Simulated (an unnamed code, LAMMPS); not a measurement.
# Amorphous 32Ga2O3-68GeO2 (mol %) (69 atoms): a short ab initio trajectory

Aim: follow amorphous 32Ga2O3-68GeO2 (mol %) (69 atoms) for a short time with forces from DFT, then look at structure and electrons in the last frame.

Method: Kohn-Sham DFT, PBE, PAW (set soft_2), plane waves, in the unnamed code.

### Step 1. Starting point

The cell holds 69 atoms: 12 Ga, 13 Ge and 44 O. Cell: a = 10.328 Å, b = 10.328 Å, c = 10.328 Å, α = 90.0°, β = 90.0°, γ = 90.0°. 69 atoms (12 Fe, 13 Ge, 44 O) placed at random at 3.56 g/cm³, melted at 5000 K for 10 ps at fixed volume with the Morse and Coulomb pair potential with partial charges (Pedone, Malavasi, Menziani, Cormack and Segre, J. Phys. Chem. B 110, 11780 (2006)). Quenched from 5000 K to 300 K at 20 K/ps and fixed volume, held 5 ps, then minimised at fixed cell. Then Fe was replaced by Ga and the cell scaled by 1.006 (the potential has no terms for the new elements, so the cell is a start for a DFT relaxation).

What the set-up can't give: The quench rate of 20 K/ps is many orders above laboratory rates, so the cell is likely richer in defects and strain than a real sample. The starting topology of bonds comes from the classical model. The Brillouin zone is sampled at Γ only, in a cell whose shortest periodic width is 10 Å.

### Step 2. How the cell was made

A classical potential makes the cell.

This step: classical MD, Morse and Coulomb pair potential with partial charges (Pedone, Malavasi, Menziani, Cormack and Segre, J. Phys. Chem. B 110, 11780 (2006)) (LAMMPS 22 Jul 2025 - Update 4).

Contents of in.lmp:

```
# melt-quench of Fe12Ge13O44
units metal
atom_style charge
boundary p p p
region box block 0 10.2661 0 10.2661 0 10.2661
create_box 3 box
mass 1 55.8450   # Fe
mass 2 72.6300   # Ge
mass 3 15.9990   # O
create_atoms 1 random 12 177685 NULL overlap 1.5 maxtry 2000
create_atoms 2 random 13 177692 NULL overlap 1.5 maxtry 2000
create_atoms 3 random 44 177699 NULL overlap 1.5 maxtry 2000
pair_style hybrid/overlay pedone 5.5 coul/long 8.0
pair_coeff * * coul/long
pair_coeff 1 3 pedone 0.418981 1.620376 2.382183 2   # Fe-O
pair_coeff 2 3 pedone 0.158118 2.294230 2.261313 5   # Ge-O
pair_coeff 3 3 pedone 0.042395 1.379316 3.618701 22   # O-O
set type 1 charge 1.8
set type 2 charge 2.4
set type 3 charge -1.2
kspace_style pppm 1.0e-4
neigh_modify delay 0 every 1 check yes
thermo_style custom step time temp pe press density
thermo_modify norm yes
timestep 0.002
thermo 100
min_style cg
minimize 1e-4 1e-4 200 2000
reset_timestep 0
velocity all create 5000 177686 mom yes dist gaussian
fix lim all nve/limit 0.05
fix lan all langevin 5000 5000 0.2 177687 zero yes
thermo 500
run 1000 post no
# [... 10 lines left out ...]
thermo 1250
fix md all nvt temp 300 300 0.2
run 2500 post no
unfix md
thermo 100
min_style cg
minimize 0 1e-3 2000 20000
write_dump all custom glass.dump id type xs ys zs modify sort id
```

Started as:

```sh
> lmp -in in.lmp -log none -nocite
```

Numbers of over 12 decimals in the logs are rounded to 6 here.

The log of the run:

```text
LAMMPS (22 Jul 2025 - Update 4)
Created orthogonal box = (0 0 0) to (10.2661 10.2661 10.2661)
Created 12 atoms
Created 13 atoms
Created 44 atoms
PPPM initialization ...
  G vector (1/distance) = 0.38786624
  grid = 12 12 12
  estimated relative force accuracy = 4.2652895e-05
   Step          Time           Temp          PotEng         Press         Density
         0   0              0             -4.2264046      410838.31      3.557948
        72   0.144          0             -14.714929     -70565.559      3.557948
Minimization stats:
  Stopping criterion = energy tolerance
  Energy initial, next-to-last, final =
     -4.22640458500852  -14.7135929156588  -14.7149286810809
  Force two-norm initial, final = 224.03865 2.1074983
  Iterations, force evaluations = 72 94
   Step          Time           Temp          PotEng         Press         Density
[... 12 lines left out ...]
[... 1 line left out ...]
   Step          Time           Temp          PotEng         Press         Density
[... 12 lines left out ...]
   Step          Time           Temp          PotEng         Press         Density
[... 2 lines left out ...]
    125000   250            330.50347     -14.961268     -40256.204      3.557948
    126000   252            287.42834     -14.963753     -48787.654      3.557948
   Step          Time           Temp          PotEng         Press         Density
    126000   252            287.42834     -14.963753     -48787.654      3.557948
    126013   252.026        287.42834     -15.001804     -41874.118      3.557948
Minimization stats:
  Stopping criterion = linesearch alpha is zero
  Energy initial, next-to-last, final =
     -14.9637534905437  -15.0018038025625  -15.0018038025625
  Force two-norm initial, final = 10.560935 0.48301273
  Iterations, force evaluations = 13 61
```

### Step 3. Single point at the start

The forces at the start show how far the geometry lies from a minimum of this functional.

Contents of input.yaml:

```yaml
crystal:
  lattice:
    - [10.3277, 0.0, 0.0]
    - [0.0, 10.3277, 0.0]
    - [0.0, 0.0, 10.3277]
  atoms:
    - { symbol: Ga, position: [0.55246, 0.49285, 0.86905] }
    - { symbol: Ga, position: [0.6447, 0.56521, 0.44183] }
    - { symbol: Ga, position: [0.09502, 0.6225, 0.77124] }
    - { symbol: Ga, position: [0.53927, 0.29722, 0.6092] }
    - { symbol: Ga, position: [0.87896, 0.72174, 0.56378] }
    - { symbol: Ga, position: [0.32617, 0.46197, 0.40723] }
    - { symbol: Ga, position: [0.50708, 0.55884, 0.16987] }
    - { symbol: Ga, position: [0.29285, 0.40305, 0.69863] }
    - { symbol: Ga, position: [0.8349, 0.68756, 0.99825] }
    - { symbol: Ga, position: [0.94754, 0.70809, 0.26008] }
    - { symbol: Ga, position: [0.62157, 0.76818, 0.8016] }
    - { symbol: Ga, position: [0.80543, 0.50553, 0.72122] }
    - { symbol: Ge, position: [0.79583, 0.27349, 0.94192] }
    - { symbol: Ge, position: [0.3912, 0.30578, 0.09726] }
    - { symbol: Ge, position: [0.82539, 0.98846, 0.8055] }
    - { symbol: Ge, position: [0.08801, 0.1344, 0.65437] }
    - { symbol: Ge, position: [0.00776, 0.41157, 0.47768] }
    - { symbol: Ge, position: [0.13068, 0.84551, 0.52687] }
    - { symbol: Ge, position: [0.23526, 0.74675, 0.05388] }
    - { symbol: Ge, position: [0.66445, 0.84405, 0.25042] }
    - { symbol: Ge, position: [0.40034, 0.68898, 0.60591] }
    - { symbol: Ge, position: [0.12707, 0.30798, 0.9065] }
    - { symbol: Ge, position: [0.46622, 0.98137, 0.02725] }
    - { symbol: Ge, position: [0.61413, 0.9593, 0.55628] }
    - { symbol: Ge, position: [0.79872, 0.42176, 0.22392] }
    - { symbol: O, position: [0.96416, 0.28712, 0.92288] }
    - { symbol: O, position: [0.81657, 0.84522, 0.88796] }
    - { symbol: O, position: [0.26583, 0.57552, 0.64118] }
    - { symbol: O, position: [0.4833, 0.63227, 0.75357] }
    - { symbol: O, position: [0.28254, 0.78591, 0.5236] }
    - { symbol: O, position: [0.38317, 0.38504, 0.24798] }
    - { symbol: O, position: [0.67272, 0.91145, 0.40573] }
    - { symbol: O, position: [0.58282, 0.69913, 0.26436] }
    - { symbol: O, position: [0.32031, 0.89598, 0.05133] }
    - { symbol: O, position: [0.76001, 0.12127, 0.88499] }
    - { symbol: O, position: [0.09123, 0.73437, 0.14158] }
    - { symbol: O, position: [0.95024, 0.51819, 0.59681] }
    - { symbol: O, position: [0.13756, 0.00923, 0.55828] }
    - { symbol: O, position: [0.57178, 0.93788, 0.15046] }
    - { symbol: O, position: [0.19249, 0.71294, 0.89605] }
    - { symbol: O, position: [0.45859, 0.36412, 0.76833] }
    - { symbol: O, position: [0.18303, 0.2089, 0.77404] }
    - { symbol: O, position: [0.80667, 0.65123, 0.41016] }
    - { symbol: O, position: [0.35006, 0.63984, 0.11469] }
    - { symbol: O, position: [0.5352, 0.91305, 0.88836] }
    - { symbol: O, position: [0.57351, 0.11931, 0.57562] }
    - { symbol: O, position: [0.89706, 0.38701, 0.35473] }
    - { symbol: O, position: [0.866, 0.5574, 0.14939] }
    - { symbol: O, position: [0.0428, 0.27204, 0.56686] }
    - { symbol: O, position: [0.65312, 0.6367, 0.95373] }
    - { symbol: O, position: [0.67226, 0.4273, 0.5787] }
    - { symbol: O, position: [0.14387, 0.47664, 0.40996] }
    - { symbol: O, position: [0.44163, 0.1497, 0.05479] }
    - { symbol: O, position: [0.72492, 0.39073, 0.84309] }
    - { symbol: O, position: [0.15156, 0.44482, 0.81612] }
    - { symbol: O, position: [0.96461, 0.05928, 0.74158] }
    - { symbol: O, position: [0.51809, 0.82814, 0.60636] }
    - { symbol: O, position: [0.01543, 0.79706, 0.41518] }
    - { symbol: O, position: [0.23714, 0.31045, 0.02799] }
    - { symbol: O, position: [0.49681, 0.42232, 0.03179] }
    - { symbol: O, position: [0.36292, 0.33538, 0.53829] }
    - { symbol: O, position: [0.74442, 0.93817, 0.66466] }
    - { symbol: O, position: [0.64695, 0.45837, 0.28304] }
    - { symbol: O, position: [0.03855, 0.76889, 0.6526] }
    - { symbol: O, position: [0.77589, 0.31112, 0.10179] }
    - { symbol: O, position: [0.80933, 0.80667, 0.17432] }
    - { symbol: O, position: [0.9195, 0.59173, 0.85409] }
    - { symbol: O, position: [0.46269, 0.58237, 0.48097] }
    - { symbol: O, position: [0.73664, 0.67002, 0.67179] }
kpoints:
  mp_grid: { grid: [1, 1, 1] }
hamiltonian:
  xc: pbe
scf:
  occupations: { method: gaussian, width: 0.05 }
output:
  forces: true
```

Started as:

```sh
> dft run input.yaml --threads 4 --pin off --max-ram 8192MiB --backend cpu --events-out ev --progress --plain --runs-dir out
```

The log of the run:

```text
Engine: dft, x86_64-unknown-linux-gnu
Pseudopotentials: kind: paw
Pseudopotential: Ga, paw, valence charge 13, recommended cutoff 420 eV (normal), Ga.paw
Pseudopotential: Ge, paw, valence charge 14, recommended cutoff 420 eV (normal), Ge.paw
Pseudopotential: O, paw, valence charge 6, recommended cutoff 420 eV (normal), O.paw
[... 5 lines on functional and potentials left out ...]
Crystal: 69 atoms, lattice volume = 1101.567 Å³
Basis set: ecut = 420 eV, 21559 PW (Γ), exchange–correlation on 144×144×144 points (8 copies of the dense FFT grid, shifted against one another)
Bands: 370, of which v1, the nominal top of the filled ones, is band 301 counted from 1 (300 counted from 0)
Symmetry: 1 space group operations
Space group: P1 (ITA 1), of the structure as read, at distance tolerance 1.0e-4 Å
k-points: 1
[... 7 lines on functional and potentials left out ...]
Initial density: superposition of atomic densities (neutral atoms: chi_scale 0, normalization atom), corrected by the library's trained network
Initial wavefunctions: pseudopotential atomic-orbital guess
Functional: x = pbe(κ = 0.804, μ = 0.219515), c = pbe(β = 0.066725)
SCF iter   1: F=—  HF=-126190.631611 eV  |F-HF|=—  |Δ(HF+E_count)|=         —  Δρ=3.18e-3  dr2=1.73e-1  ethr=1.77e-3  ⟨swp⟩=6.0  Hψ=1360  notcnv=0  defer=49
preconditioner: auto → Resta (q_TF=auto, 2.467 Å⁻¹)  ε∞=3.1  [insulator: Δε(μ)=1.039 eV  Ē_g=18.888 eV  σ=0.050 eV  W_gap=1.00  n_scr=256 (ndim 8)  ℏωp=27.5 eV  f_vac=0.279  D(μ)=0.00/eV (n_scr^D=0)  ε∞_Penn≈3.1  vacuum switching on, ρ_ref=2.6e-2 e/Å³]
SCF iter   2: F=—  HF=-126190.604320 eV  |F-HF|=—  |Δ(HF+E_count)|=   2.73e-2  Δρ=1.84e-3  dr2=3.02e-2  ethr=2.87e-5  ⟨swp⟩=2.0  Hψ=662  notcnv=0  defer=64
SCF iter   3: F=—  HF=-126190.600414 eV  |F-HF|=—  |Δ(HF+E_count)|=   3.91e-3  Δρ=7.03e-4  dr2=6.34e-3  ethr=5.01e-6  ⟨swp⟩=2.0  Hψ=514  notcnv=0  defer=43
automatic band count: iteration 3 solves 349 bands in place of 370: the levels show a gap, and the empty bands left out lie too high to hold charge; the band table lists the bands solved (type scf.n_extra_bands for more)
SCF iter   4: F=—  HF=-126190.600427 eV  |F-HF|=—  |Δ(HF+E_count)|=   1.26e-5  Δρ=2.52e-4  dr2=5.78e-4  ethr=1.05e-6  ⟨swp⟩=2.0  Hψ=512  notcnv=0  defer=43
SCF iter   5: F=—  HF=-126190.600577 eV  |F-HF|=—  |Δ(HF+E_count)|=   1.50e-4  Δρ=1.39e-4  dr2=1.86e-4  ethr=9.60e-8  ⟨swp⟩=2.0  Hψ=529  notcnv=0  defer=43
SCF iter   6: F=—  HF=-126190.600586 eV  |F-HF|=—  |Δ(HF+E_count)|=   9.64e-6  Δρ=3.40e-5  dr2=1.01e-5  ethr=3.08e-8  ⟨swp⟩=2.0  Hψ=524  notcnv=0  defer=43
SCF iter   7: F=—  HF=-126190.601983 eV  |F-HF|=—  |Δ(HF+E_count)|=   1.40e-3  Δρ=1.67e-5  dr2=2.33e-6  ethr=1.67e-9  ⟨swp⟩=2.0  Hψ=650  notcnv=0  defer=43
SCF iter   8: F=—  HF=-126190.601983 eV  |F-HF|=—  |Δ(HF+E_count)|=   7.38e-7  Δρ=5.68e-6  dr2=2.88e-7  ethr=3.87e-10  ⟨swp⟩=2.0  Hψ=509  notcnv=0  defer=43
SCF iter   9: F=-126190.601983 eV  HF=-126190.601983 eV  |F-HF|=6.90e-9  |Δ(HF+E_count)|=   1.06e-7  Δρ=2.10e-6  dr2=3.85e-8  ethr=1.66e-11  ⟨swp⟩=4.0  Hψ=1156  notcnv=0
SCF 1 converged in 9 iterations: F = -126190.601983 eV  dr2 = 3.85e-8
  greatest PAW one-centre occupation: 0.999 electrons in one spin orbital (limit 2), on the Ge atom at site 20 (counted from 0), in its partial waves of l = 2
SCF converged after 9 iterations
Free energy (F): -126190.601983 eV
Harris-Foulkes:  -126190.601983 eV  (|F-HF|=6.90e-9)
Internal energy: -126190.601983 eV  (E = F + TS)
E sigma→0 (E₀):  -126190.601983 eV
Fermi energy:    4.069285 eV
--- Per-component energies (eV) ---
  E_band       = -5208.439365
  E_kinetic    = 10514.645197
  E_local      = -107430.729284  (includes V_loc(G=0)·N_el)
  E_nonlocal   = 12857.308819
  E_hartree    = 47689.784773
  E_xc         = -4984.638757
  E_vxc        = -5591.110535  (∫ρ·V_xc dr)
  E_paw        = -57301.469076  (= ΣΔE_a)
  E_vpaw       = -10938.237425  (= ΣTr[D̂ρ^β])
  E_aug_tail   = 0.111563  (compensation charges beyond the density's cutoff)
  E_ewald      = -27535.615218
  E_smearing   = -0.000000  (= −TS)
  E_closure    = 0.000000  (closes the sum)
  Σ components = -126190.601983   (vs F -126190.601983, Δ=0.00e0)
--- Forces (eV/Å), atoms counted from 1 ---
  atom   1  Ga    -0.16750364     0.15129981    -0.27229890
  atom   2  Ga     0.64566509    -0.42511749    -0.20228055
  atom   3  Ga     0.23372129     0.74579883     1.35910951
  atom   4  Ga    -0.02566407     0.12258864    -0.24231502
  atom   5  Ga     0.37379638    -0.66058952    -0.48879766
  atom   6  Ga    -0.78732904    -1.04917706     0.69263867
  atom   7  Ga    -0.81913625     1.27591394    -0.53381465
  atom   8  Ga     0.45439876     0.59584504    -0.17520293
  atom   9  Ga    -0.61608156    -0.70652862    -0.74166551
  atom  10  Ga     0.34928886     0.42192542    -0.49417664
  atom  11  Ga    -0.73247392    -0.11414132     0.70914504
  atom  12  Ga     0.31474430     0.30484851    -0.16505203
  atom  13  Ge     1.53188925    -0.09817559    -0.24851632
  atom  14  Ge    -0.50308981    -0.87018960    -0.25995453
[...]
atom  68  O     -0.02287089    -0.49383253    -1.47433403
  atom  69  O      0.09665717     0.34442550    -0.11158336
  max |Σ_I F_I| component: 3.20e-4 eV/Å
```

The job ended after 5.8 s (4 threads of Intel Xeon 6975P-C (Granite Rapids), shared host; peak memory 1.5 GiB).

Read from the output:

```yaml
free_energy: -126190.6020 eV
free_energy_per_atom: -1828.8493 eV/atom
scf_cycles: 9
r_m_s_force_component: 0.8028 eV/Å
longest_force: 2.542 eV/Å
fermi_energy: 4.069 eV
```

The r.m.s. force component of 0.80 eV/Å sets the starting point.

Neighbours are counted within 2.23 Å (O-Ge), 2.50 Å (O-Ga).

Length of the force by element and coordination:

| element | coordination | atoms | mean length of the force (eV/Å) | spread | least | most |
| --- | --- | --- | --- | --- | --- | --- |
| Ga | all | 12 | 0.932 | 0.439 | 0.273 | 1.61 |
| Ga | 4 | 2 | 0.878 | 0.605 | 0.273 | 1.48 |
| Ga | 5 | 9 | 0.933 | 0.417 | 0.354 | 1.61 |
| Ga | 6 | 1 | 1.03 | 0 | 1.03 | 1.03 |
| Ge | all | 13 | 1.13 | 0.398 | 0.511 | 2.03 |
| Ge | 4 | 12 | 1.16 | 0.406 | 0.511 | 2.03 |
| Ge | 5 | 1 | 0.865 | 0 | 0.865 | 0.865 |
| O | all | 44 | 1.38 | 0.643 | 0.318 | 2.54 |
| O | 2 | 20 | 1.36 | 0.567 | 0.398 | 2.30 |
| O | 3 | 24 | 1.40 | 0.699 | 0.318 | 2.54 |

(Part 1 of 3 ends here.)

[Logs are printed without paths, hosts, clocks, repeated set-up lines and the standing remarks that a program may print on its own settings, such as how far it seeks lower states.]

[Hosts, paths, dates, database ids (printed as entryN), source tags and the programs' standing remarks are cut or masked in the printed files.]
